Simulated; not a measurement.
# V_Al-H in Al2O3 (R-3c), charge +1, part 2 of 2

One charge state (+1) of a complex in Al2O3 (R-3c), run in a cell of 80 host atoms with 1 Al taken out and 1 H put in.

Plane-wave PAW DFT, PBEsol; relaxation and single points of a defect supercell at fixed charge in a uniform background.

So far. Step 2 (Geometry, PBEsol): Neighbours of the added atoms: H80: O48 0.99, O19 2.20, O25 2.26 Å.

## Step 3: Single point on the relaxed structure

Level of this step: plane-wave PAW DFT, PBEsol; single point of a charged defect supercell on the structure relaxed with PBEsol.

The relaxed structure is kept and the sampling changed to a 2×2×2 shifted mesh. This run also reports how far each state near the gap is spread, and the spin density at the nuclei.

The sampling is now a 2×2×2 shifted mesh.

File qp1_M1.point/input.yaml:

```yaml
crystal:
  checkpoint: "../qp1_M1.relax.run"
  host: checkpoint
total_charge: 1
basis:
  ecutwfc: 420
  xc_grid: 2
hamiltonian:
  xc: pbesol
kpoints:
  mp_grid: { grid: [2, 2, 2], shift: [0.5, 0.5, 0.5] }
magnetization:
  spin_polarized: true
  initial_magnetization: 1
  spin_locking: { lock_magnetization: hard }
scf:
  occupations: { method: fermi_dirac, width: 0.01 }
  max_iter: 80
output:
  forces: true
  eigenvalues: true
  charged_corrections:
    epsilon: [3.3, 3.3, 3.26]
    static_epsilon: [9.72, 9.72, 11.81]
    defect_position: [0.426048, 0.426048, 0.426048]
  eigenstates: { localisation: true }
  populations: true
  efg: {}
checkpoint:
  read: "../qp1_M1.relax.run"
  write: "../qp1_M1.point.run"
  compress: false
  write_wavefunctions: false
  write_every: 100000
```

Launch:

```
> dft run input.yaml --threads 8 --pin off --max-ram 22609MiB --backend cpu --events-out ev --progress --plain --runs-dir out
```

Numbers of over 12 decimals in the logs are rounded to 6 here.

Log:

```text
[...]
crystal.checkpoint: the structure is that of <dir>, a `relax` run, at its step 11: its result, under pbesol at a charge of 1 e; 80 atoms read, 0 with a starting moment; crystal.structure_sha256 for this input is
[...]
Crystal: 80 atoms, lattice volume = 684.980 Å³
Basis set: ecut = 420 eV, 13367 PW (Γ), exchange–correlation on 144×144×144 points (8 copies of the dense FFT grid, shifted against one another)
Bands: 271, of which v1, the nominal top of the filled ones, is band 191 counted from 1 (190 counted from 0)
Symmetry: 1 space group operations
[...]
k-points: 4 of 8 (time reversal used)
[...]
Stability of the state it starts from, as read at its close in the collinear treatment: not read negative (Ritz values of 1 − χ₀K, real part plus size of imaginary part, from 0.64 to 0.85, by its mixing steps under no symmetry); [...]
Starting moments: Σ|m| = 1 μB on 80 of 80 sites; this step starts from the density that it was given
[...]
iter 1 solved again at ethr=1.94e-5 eV; its pass at ethr=3.10e-3 eV (dr2=7.40e-2 eV) is discarded
[...]
SCF iter  15: F=-43319.958716 eV  HF=-43319.958716 eV  |F-HF|=3.54e-9  |Δ(HF+E_count)|=   1.58e-8  Δρ=7.54e-7 (↑7.54e-7 ↓6.20e-7)  dr2=7.48e-9  dr2_m=1.26e-9  M=1.000 μB ∫|m|=2.689 μB  ethr=2.62e-11  ⟨swp⟩=9.8  Hψ=8022  notcnv=0
SCF 1 converged in 15 iterations: F = -43319.958716 eV  dr2 = 7.48e-9
[...]
SCF converged after 15 iterations
[...]
Magnetization: 1.0000 μB (191.0000 up, 190.0000 down)
Absolute magnetization: 2.6983 μB (∫|ρ↑−ρ↓|, with the PAW one-centre terms)
[...]
Per-site moments (μB) at R_I (Å): [(-0.00124089, 0.783183), (-8.916781869550478e-5, 0.765961), (-7.586144493191623e-6, 0.765522), [... 77 left out ...]
Free energy (F): -43319.958716 eV
[...]
Internal energy: -43319.958322 eV  (E = F + TS)
E sigma→0 (E₀):  -43319.958519 eV
Entropy (-TS):   -0.000394 eV (-0.005 meV/atom)
Fermi energy:    7.382424 (↑ 7.407913, ↓ 7.377341) eV
[...]
--- Forces (eV/Å), atoms counted from 1 ---
  atom   1  Al     0.02999795    -0.02370596     0.00307310
  atom   2  Al    -0.00617843     0.00665776    -0.00707852
  [... 14 atoms left out ...]
  atom  17  O      0.02854696    -0.01170301    -0.00295934
  [... 1 atom left out ...]
  atom  19  O     -0.00506542    -0.00844157    -0.01134939
  [... 4 atoms left out ...]
  atom  24  O     -0.03315899    -0.01840195    -0.01212363
  atom  25  O      0.02593498    -0.02659113    -0.00755131
  [... 6 atoms left out ...]
  atom  32  Al     0.01139311    -0.05017318     0.03224834
  [... 13 atoms left out ...]
  atom  46  O      0.02669681    -0.02404400    -0.01989578
  [... 1 atom left out ...]
  atom  48  O      0.02422162     0.01497883    -0.01134604
  [... 13 atoms left out ...]
  atom  62  Al    -0.03898340     0.02310616     0.03298327
  [... 17 atoms left out ...]
  atom  80  H     -0.03539938    -0.00022970     0.00094315
  max |Σ_I F_I| component: 2.12e-5 eV/Å
--- PAW observables at the nuclei: V_zz in 10²¹ V/m², potentials from the cell's mean, atoms counted from 1 ---
  atom   1  Al V_zz =    +0.453649   η = 0.2884   by run symmetry: allowed
            electrostatic potential = -1231.357770 V   contact ρ = 10036.652708 e/Å³   contact ρ_s (e/Å³): all electrons -0.058151, valence -0.058709
  [... 30 lines on atoms farther from the defect left out ...]
  atom  17  O  V_zz =    +3.777424   η = 0.6318   by run symmetry: allowed
[...]
atom  19  O  V_zz =    +6.004742   η = 0.6888   by run symmetry: allowed
[...]
atom  24  O  V_zz =    +5.925425   η = 0.4445   by run symmetry: allowed
[...]
atom  25  O  V_zz =    +8.747225   η = 0.5013   by run symmetry: allowed
[...]
atom  32  Al V_zz =    -0.556471   η = 0.9318   by run symmetry: allowed
[...]
atom  46  O  V_zz =    +6.283381   η = 0.5258   by run symmetry: allowed
[...]
atom  48  O  V_zz =    +9.800817   η = 0.4337   by run symmetry: allowed
[...]
atom  62  Al V_zz =    -0.469496   η = 0.7331   by run symmetry: allowed
[...]
atom  80  H  V_zz =    +3.511759   η = 0.0354   by run symmetry: allowed
[...]
F Makov-Payne    = n/a  (the rows are of the electrons' constant alone; dft place-levels tells what screens the charge)
[...]
--- Band table (eV; the first three rows and the last of 8) ---
[...]
[... further k-points left out ...]
--- Löwdin populations: 80 sites ---
  site symbol       q [e]    m [muB]
     0     Al      1.7319    -0.0072
     1     Al      1.7281    -0.0007
  [... 14 atoms left out ...]
    16      O      6.6458    -0.3054
  [... 1 atom left out ...]
    18      O      6.6693    -0.2578
  [... 4 atoms left out ...]
    23      O      6.6172     0.3814
    24      O      6.6200     0.4108
  [... 6 atoms left out ...]
    31     Al      1.7225    -0.0024
  [... 13 atoms left out ...]
    45      O      6.6234     0.3942
  [... 1 atom left out ...]
    47      O      6.6467     0.0017
  [... 13 atoms left out ...]
    61     Al      1.7234    -0.0150
  [... 17 atoms left out ...]
    79      H      0.5899    -0.0001
  spilling = 0.007917 (of n_electrons = 381.000000)
```

Run time: 1.7 min. Hardware: 8 threads of Arm Neoverse V2, shared host; peak memory 6.5 GiB; 11 min of CPU time.

The column dr2 measures how far the density is from self-consistency, as an energy; F and HF (Harris–Foulkes) agree once it is small.

Under PBEsol at a 2×2×2 shifted mesh the largest force component on this structure is 0.08 eV/Å.

States next to the filling edge at the first k-point, on the run's own zero (eigenstates.tsv). The participation number counts the atoms that a state is spread over, of 80; bands count from 0.

| spin | band | energy (eV) | occupation | participation | largest share on | share |
| --- | --- | --- | --- | --- | --- | --- |
| down | 184 | 7.023 | 1.00 | 38.0 | O5 | 0.05 |
| down | 185 | 7.033 | 1.00 | 35.7 | O34 | 0.05 |
| down | 186 | 7.075 | 1.00 | 34.1 | O19 | 0.08 |
| down | 187 | 7.119 | 1.00 | 34.7 | O9 | 0.07 |
| down | 188 | 7.209 | 1.00 | 41.1 | O19 | 0.06 |
| down | 189 | 7.332 | 0.99 | 14.5 | O46 | 0.16 |
| down | 190 | 7.447 | 0.00 | 7.8 | O46 | 0.28 |
| down | 191 | 7.548 | 0.00 | 7.1 | O25 | 0.32 |
| down | 192 | 13.698 | 0.00 | 79.1 | H80 | 0.02 |
| down | 193 | 15.157 | 0.00 | 77.0 | H80 | 0.03 |
| down | 194 | 16.111 | 0.00 | 18.2 | H80 | 0.20 |
| up | 185 | 7.004 | 1.00 | 39.8 | O9 | 0.06 |
| up | 186 | 7.025 | 1.00 | 35.9 | O59 | 0.06 |
| up | 187 | 7.052 | 1.00 | 34.0 | O19 | 0.08 |
| up | 188 | 7.137 | 1.00 | 41.2 | O19 | 0.06 |
| up | 189 | 7.178 | 1.00 | 41.5 | O5 | 0.05 |
| up | 190 | 7.338 | 1.00 | 10.9 | O17 | 0.21 |
| up | 191 | 7.511 | 0.00 | 6.5 | O19 | 0.27 |
| up | 192 | 13.686 | 0.00 | 79.1 | H80 | 0.02 |
| up | 193 | 15.143 | 0.00 | 76.9 | H80 | 0.03 |
| up | 194 | 16.098 | 0.00 | 17.7 | H80 | 0.20 |
| up | 195 | 16.250 | 0.00 | 64.7 | H80 | 0.03 |

Under PBEsol at the first k-point of a 2×2×2 shifted mesh, the highest filled state is spin up, spread over 11 of 80 atoms, and the lowest empty one, 0.11 eV above it, is spin down, spread over 8 of 80 atoms.

Löwdin populations of the atoms near the centre, and their excess over far atoms of the same element, which can also hold differences between inequivalent host sites (the log counts sites from 0):

| atom | distance from the centre (Å) | electrons | excess |
| --- | --- | --- | --- |
| H80 | 1.04 | 0.590 | - |
| O48 | 1.88 | 6.647 | -0.117 |
| O19 | 1.97 | 6.669 | -0.094 |
| O25 | 2.01 | 6.620 | -0.143 |
| O17 | 2.12 | 6.646 | -0.118 |
| O24 | 2.13 | 6.617 | -0.146 |
| O46 | 2.15 | 6.623 | -0.140 |
| Al1 | 2.60 | 1.732 | 0.005 |

The largest moments in the atoms' spheres: O25 0.33, O46 0.32, O24 0.30, O17 -0.24, O19 -0.20, O58 0.11 μB.

From the caveats of place-levels on the PBEsol run of this state at a 2×2×2 shifted mesh, each cut to its opening words:

- charge +1 (1 μB): it parts from the run at its places by a charge that spreads by about 2.1 Å along one vector (1.4 Å or more is wide), by its potential at epsilon [3.3, 3.3, [...]
- charge +1 (1 μB): its displacements don't fall off away from the defect: farther atoms stand 0.013 Å off the host's places

## Step 4: Results

```
charge                                                                 : +1
total moment                                                           : 1.00 μB, locked in the input
energy gained in the first finished relaxation of this state as set up : 2.56 eV, from the start as set up
largest displacement from the places given at the start                : 0.39 Å
atoms nearest to the centre                                            : H 1.04, O 1.88, O 1.97, O 2.01, O 2.12, O 2.13, O 2.15 Å
highest filled state at the first k-point                              : spin up, spread over 11 of 80 atoms
lowest empty state at the first k-point                                : 0.11 eV above it, spin down, spread over 8 of 80 atoms
largest moment in an atom's sphere                                     : 0.33 μB on O25; 2 others come within a tenth of that
```

In words: At charge +1 the cell relaxes by 2.56 eV from its start (a figure that depends in part on that start) in its first finished relaxation; after the last one (PBEsol) atoms stand up to 0.39 Å from the places given at the start; at the first k-point the highest filled state is spread over 11 of 80 atoms and the lowest empty one lies 0.11 eV above it. place-levels (PBEsol) holds charge +1 at 1 μB, and puts (+1/0) at -0.01 eV above the valence top, with a gap of 6.03 eV. The energy fell by 2.560 eV from the randomly displaced start; against the sites as typed, H80 ends farthest off, by 0.39 Å, once the mean shift is taken out. Against a neutral run at the same places, place-levels reads the difference in charge as wide (2.13 Å where it is widest against the cell, wide from 1.36 Å); the carrier so read can be that of either run. Limits: PBEsol makes the gap too small and tends to spread out bound carriers.

[Logs are printed without paths, hosts, clocks, repeated set-up lines and the standing remarks that a program may print on its own settings, such as how far it seeks lower states.]

[Hosts, paths, dates, database ids (printed as entryN), source tags and the programs' standing remarks are cut or masked in the printed files.]

[A defect's name tells the site on which it was built; relaxed atoms can leave that site.]

[For some hosts the program warned that the k-mesh of the response run may be too coarse for force constants and the static dielectric constant; such warnings are not shown here.]
